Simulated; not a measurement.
# Computed against measured: valence top at K less that at Γ, with spin–orbit coupling,, monolayer H-WS2, monolayer H-MoS2 and monolayer H-MoSe2 and others

How well do semilocal calculations give the valence top at K less that at Γ, with spin–orbit coupling,?

Measured values, as the papers print them:
- Monolayer H-WS2: 0.2 eV (valence band maximum at K above the local valence band maximum at Gamma; k-resolved PEEM (microARPES), EDC fits). “Imaging microscopic electronic contrasts at the interface of single-layer WS2 with oxide and boron nitride substrates”, 2019, arxiv:1903.10400.
- Monolayer H-MoS2: 0.16 eV (valence band maximum at K above that at Gamma; scanning tunnelling spectroscopy). “Determination of band alignment in the single-layer MoS2/WSe2 heterojunction”, 2015, pmc:4518320.
- Monolayer H-MoSe2: 0.44 eV (valence band maximum at K minus that at Gamma; micro-ARPES). “Determination of band offsets, hybridization, and exciton binding in 2D semiconductor heterostructures”, 2017, pmc:5298850.
- Monolayer H-MoTe2: 0.615 eV (valence band maximum at K minus valence band top at Gamma; ARPES (He I, 21.2 eV)). “Direct Measurement of the Electronic Structure and band gap nature of atomic-layer-thick 2H-MoTe2”, 2020, arxiv:2001.05894.
- Bilayer H-MoTe2: 0 eV (valence band top at K minus valence band top at Gamma, bilayer; ARPES (45 eV synchrotron)). “Direct Measurement of the Electronic Structure and band gap nature of atomic-layer-thick 2H-MoTe2”, 2020, arxiv:2001.05894.

Computed with an electronic-structure code, plane-wave PAW, ideal free-standing sheets or 1×1 slabs, with spin–orbit coupling.

```
           system  functional  computed (eV)  measured (eV)  difference (eV)
  monolayer H-WS2      r²SCAN           0.16           0.20            -0.04
 monolayer H-MoS2      PBEsol           0.01           0.16            -0.15
 monolayer H-MoS2         PBE           0.15           0.16            -0.01
monolayer H-MoSe2         PBE           0.42           0.44            -0.02
 monolayer H-MoS2      r²SCAN          -0.02           0.16            -0.18
monolayer H-MoTe2      PBEsol           0.42           0.61            -0.19
monolayer H-MoTe2         PBE           0.60           0.61            -0.01
  bilayer H-MoTe2      PBEsol          -0.38           0.00            -0.38
monolayer H-MoSe2      PBEsol           0.32           0.44            -0.12
  bilayer H-MoTe2         PBE          -0.06           0.00            -0.06
  monolayer H-WS2      PBEsol           0.39           0.20            +0.19
```

The mean difference is -0.09 eV and the mean size 0.12 eV; the largest is bilayer H-MoTe2 with PBEsol, -0.38 eV. The differences take both signs. Each system has one measurement here, and samples can differ from the ideal cells, sheets by their substrate. The means pool several functionals. Lattices differ between rows (the parent's or relaxed), and band energies follow such strain.

Wall times in the study that this comes from, which may hold more runs than are used here, on shared hosts:

| run | level | formula | atoms | k-mesh | cutoff | hardware | runs | wall time |
| --- | --- | --- | --- | --- | --- | --- | --- | --- |
| relaxation of atoms | r2SCAN+D3(BJ) | WS2 | 3 | 12×12×1 | 500 eV | 2 threads of Arm Neoverse V1 | 1 | 28 s |
| SCF, states at listed k-points, fields at the nuclei and DOS | r2SCAN | WS2 | 3 | 12×12×1 | 500 eV | 2 threads of Arm Neoverse V1 | 1 | 26 s |
| SCF and bands | r2SCAN, spin-orbit | WS2 | 3 | 12×12×1 | 500 eV | 2 threads of Arm Neoverse V1 | 1 | 2.7 min |
| SCF and core-level binding energies | r2SCAN | WS2 | 12 | 6×6×1 | 500 eV | 2 threads of Arm Neoverse V1 | 1 | 2.2 min |
| relaxation of atoms | PBEsol+D3(BJ) | MoS2 | 3 | 12×12×1 | 420 eV | 4 threads of Intel Xeon Platinum 8488C (Sapphire Rapids) | 1 | 4 s |
| SCF, states at listed k-points, fields at the nuclei and DOS | PBEsol | MoS2 | 3 | 12×12×1 | 420 eV | 4 threads of Intel Xeon Platinum 8488C (Sapphire Rapids) | 1 | 5.4 s |
| SCF and bands | PBEsol, spin-orbit | MoS2 | 3 | 12×12×1 | 420 eV | 4 threads of Intel Xeon Platinum 8488C (Sapphire Rapids) | 1 | 28 s |
| cell relaxation | PBE+D3(BJ) | MoS2 | 3 | 12×12×1 | 420 eV | 2 threads of Arm Neoverse V1 | 1 | 11 s |
| SCF, states at listed k-points, fields at the nuclei and DOS | PBE | MoS2 | 3 | 12×12×1 | 420 eV | 2 threads of Arm Neoverse V1 | 1 | 13 s |
| SCF and bands | PBE, spin-orbit | MoS2 | 3 | 12×12×1 | 420 eV | 2 threads of Arm Neoverse V1 | 1 | 83 s |
| relaxation of atoms | PBE+D3(BJ) | MoSe2; Te2Mo | 3 | 6×6×1 | 420 eV | 2 threads of Arm Neoverse V2 | 2 | 4.1 to 4.6 s each |
| SCF, states at listed k-points, fields at the nuclei and DOS | PBE | MoSe2; Te2Mo | 3 | 12×12×1 | 420 eV | 2 threads of Arm Neoverse V2 | 2 | 14 to 16 s each |
| SCF and bands | PBE, spin-orbit | MoSe2; Te2Mo | 3 | 12×12×1 | 420 eV | 2 threads of Arm Neoverse V2 | 2 | 98 s to 2.1 min each |
| relaxation of atoms | r2SCAN+D3(BJ) | MoS2 | 3 | 12×12×1 | 500 eV | 2 threads of Arm Neoverse V2 | 1 | 16 s |
| SCF, states at listed k-points, fields at the nuclei and DOS | r2SCAN | MoS2 | 3 | 12×12×1 | 500 eV | 2 threads of Arm Neoverse V2 | 1 | 21 s |
| SCF and bands | r2SCAN, spin-orbit | MoS2 | 3 | 12×12×1 | 500 eV | 2 threads of Arm Neoverse V2 | 1 | 2.3 min |
| relaxation of atoms | PBEsol+D3(BJ) | Te2Mo | 3 | 6×6×1 | 420 eV | 2 threads of Arm Neoverse V2 | 1 | 4.6 s |
| SCF, states at listed k-points, fields at the nuclei and DOS | PBEsol | Te2Mo; WS2 | 3 | 12×12×1 | 420 eV | 2 threads of Arm Neoverse V2 | 2 | 11 to 18 s each |
| SCF and bands | PBEsol, spin-orbit | Te2Mo; WS2 | 3 | 12×12×1 | 420 eV | 2 threads of Arm Neoverse V2 | 2 | 64 s to 2.5 min each |
| relaxation of atoms | PBEsol+D3(BJ) | Te2Mo | 6 | 6×6×1 | 420 eV | 4 threads of Intel Xeon at 2.70GHz | 1 | 13 s |
| SCF, states at listed k-points, fields at the nuclei and DOS | PBEsol | Te2Mo | 6 | 12×12×1 | 420 eV | 4 threads of Intel Xeon at 2.70GHz | 1 | 15 s |
| SCF and bands | PBEsol, spin-orbit | Te2Mo | 6 | 12×12×1 | 420 eV | 4 threads of Intel Xeon at 2.70GHz | 1 | 3.1 min |
| relaxation of atoms | PBEsol+D3(BJ) | MoSe2 | 3 | 6×6×1 | 420 eV | 4 threads of Arm Neoverse V2 | 1 | 2.8 s |
| SCF, states at listed k-points, fields at the nuclei and DOS | PBEsol | MoSe2 | 3 | 12×12×1 | 420 eV | 4 threads of Arm Neoverse V2 | 1 | 7.1 s |
| SCF and bands | PBEsol, spin-orbit | MoSe2 | 3 | 12×12×1 | 420 eV | 4 threads of Arm Neoverse V2 | 1 | 52 s |
| cell relaxation | PBE+D3(BJ) | Te2Mo | 6 | 6×6×1 | 420 eV | 4 threads of Arm Neoverse V1 | 1 | 10 s |
| SCF, states at listed k-points, fields at the nuclei and DOS | PBE | Te2Mo | 6 | 12×12×1 | 420 eV | 4 threads of Arm Neoverse V1 | 1 | 14 s |
| SCF and bands | PBE, spin-orbit | Te2Mo | 6 | 12×12×1 | 420 eV | 4 threads of Arm Neoverse V1 | 1 | 4.6 min |
| cell relaxation | PBEsol+D3(BJ) | WS2 | 3 | 12×12×1 | 420 eV | 2 threads of Arm Neoverse V2 | 1 | 10 s |
| SCF and core-level binding energies | PBEsol | WS2 | 12 | 6×6×1 | 760 eV | 2 threads of Arm Neoverse V2 | 1 | 3 min |

[Logs are printed without paths, hosts, clocks, repeated set-up lines and the standing remarks that a program may print on its own settings, such as how far it seeks lower states.]
